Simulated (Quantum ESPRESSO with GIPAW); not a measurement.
# From a shielding tensor to span, skew and asymmetry: 35Cl in CdCl2

A GIPAW calculation (PBEsol, plane-wave PAW, Quantum ESPRESSO with GIPAW in a patched development version; no macroscopic shape term) gives this shielding tensor, in ppm and Cartesian axes, for one Cl site of CdCl2 (atom 2; bound to Cd3; site symmetry 3m):

```
    670.22        0.00        0.00
      0.00      670.22        0.00
      0.00        0.00      638.86
```

The cell is the R-3m form of a database entry, atoms relaxed, static and at 0 K.

To turn shieldings into shifts, lines fitted to measured solids are used. 35Cl: δ = (909.6 − σ) / 1.084, zero at aqueous Cl-, fitted to 5 measured values, from AlCl3, CuCl, KCl, LiCl and NaCl, with a scatter of 4.3 ppm r.m.s., with σ taken with the shape term of a sphere (10.4 ppm here). Kinds of site that fitted badly were split off after the misses were seen, so the scatter is that of the points kept.

**Task.** Find the isotropic shielding, the principal values, span and skew, and the reduced anisotropy and asymmetry, and turn them into shifts.

1. The isotropic value is a third of the trace: (670.22 + 670.22 + 638.86) / 3 = 659.8 ppm.

2. Line positions depend to first order on the symmetric part alone, (σ + σᵀ)/2, which here differs from the tensor by rounding at most. Less the isotropic value it is

```
     10.45        0.00        0.00
      0.00       10.45        0.00
      0.00        0.00      -20.91
```

3. For this traceless matrix D, let p = tr(D²)/6 = 109.3 and q = det(D)/2 = -1142. With φ = arccos(q / p^(3/2)) / 3 = 60.00°, the eigenvalues are 2√p cos(φ + 120°·m): 10.5, 10.5 and -20.9. So σ11 = 638.9, σ22 = 670.2 and σ33 = 670.2 ppm.

4. Span Ω = σ33 − σ11 = 31.4 ppm. Skew κ = 3(σ_iso − σ22)/Ω = -1.00.

5. In the Haeberlen order, zz is the value farthest from σ_iso (638.9), yy the nearest (670.2). The reduced anisotropy is σ_zz − σ_iso = -20.9 ppm and η = (σ_yy − σ_xx)/(σ_zz − σ_iso) = 0.00. η = 0 and κ = ±1 follow from the axis through the site.

6. On the shift scale δ = (909.6 − σ − 10.4) / 1.084: δ_iso = 220.9 ppm, δ11 = 240.2, δ22 = 211.2, δ33 = 211.2 ppm. From the shielding alone, a static powder pattern of a rigid site has its edges at δ11 and δ33 and its peak at δ22; the quadrupolar coupling of this nucleus reshapes it and can swamp it. The line's scatter, 4.3 ppm, is the least error to expect on δ_iso. The slope was fitted to isotropic values, so its use on principal values is an assumption. The sphere's term is a rough estimate taken as isotropic; its anisotropy can move the principal values by a few ppm, most in hexagonal and trigonal cells, where this build's susceptibility is unreliable.

Wall times in the study that this comes from, which may hold more runs than are used here (PBEsol, CdCl2, 3 atoms, k-mesh 8×8×8, cutoff 55 Ry), all on 4 MPI ranks of Arm Neoverse V1, shared host:

| program | run | wall time |
| --- | --- | --- |
| Quantum ESPRESSO's pw.x | SCF | 91 s |
| Quantum ESPRESSO's gipaw.x | NMR shieldings | 15 min |

Each time is that of one step. Some steps read the files of earlier runs, which need not all be listed here.

[Banner, clock, file and message-heading lines were taken out of the pw.x and gipaw.x logs.]

[Logs are printed without paths, hosts, clocks, repeated set-up lines and the standing remarks that a program may print on its own settings, such as how far it seeks lower states.]

[Hosts, paths, dates, database ids (printed as entryN), source tags and the programs' standing remarks are cut or masked in the printed files.]

[This study's Quantum ESPRESSO runs used a patched development version (8.0dev).]
